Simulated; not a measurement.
In doubt: masses and optical values from hybrid runs of this build are listed as unsure, which bears on the screening that GW takes from such a start.

Rows from a G0W0 calculation on GaS (P6_3/mmc) (G0W0 on HSE06, plane waves, PAW; PAW set soft_1; 6×6×2 mesh, 391 empty bands, screening to 100 eV, PAW set soft_1 files), in eV. Spin-orbit coupling is left out.

| row | k | band | start | Σx | Σc at the solution | Vxc |
| --- | --- | --- | --- | --- | --- | --- |
| A | (0.000, -0.500, 0.000) | c2 | 8.471 | -8.791 | -3.602 | -12.699 |
| B | Γ | c2 | 9.194 | -10.064 | -3.886 | -14.304 |
| C | Γ | v1 | 5.850 | -17.485 | 1.377 | -15.835 |
| D | (0.000, -0.500, 0.000) | c1 | 8.126 | -7.642 | -3.406 | -11.184 |
| E | Γ | c1 | 8.486 | -9.978 | -3.742 | -14.023 |
| F | (0.000, -0.500, 0.000) | v1 | 4.122 | -16.178 | 1.546 | -14.279 |

**Question.** Work out each quasiparticle level and how far it moved.

The quasiparticle equation reads E = start + Σx + Σc(E) − Vxc.

| row | E (eV) | shift (eV) |
| --- | --- | --- |
| A | 8.777 | +0.306 |
| B | 9.547 | +0.354 |
| C | 5.577 | −0.273 |
| D | 8.261 | +0.135 |
| E | 8.790 | +0.303 |
| F | 3.770 | −0.352 |

The gap over the computed points goes from 2.28 eV to 2.68 eV.

Limits: not at the basis limit; no spin-orbit coupling.

Measured cost: 99 s on 1 × NVIDIA H100 80GB HBM3 (shared by up to 6 runs) with 3 threads of AMD EPYC 7R13 (Zen 3), shared host (G0W0, HSE06, GaS, 8 atoms, k-mesh 6×6×2, cutoff 420 eV, 391 empty bands, screening cutoff 100 eV, contour deformation).

[Runs of the session that timed out or met a known fault of the program may be left out.]

[Cells called generated may have been cut or substituted from an entry of the Crystallography Open Database or the Materials Project.]

[Hosts, paths, dates, database ids (printed as entryN), source tags and the programs' standing remarks are cut or masked in the printed files.]
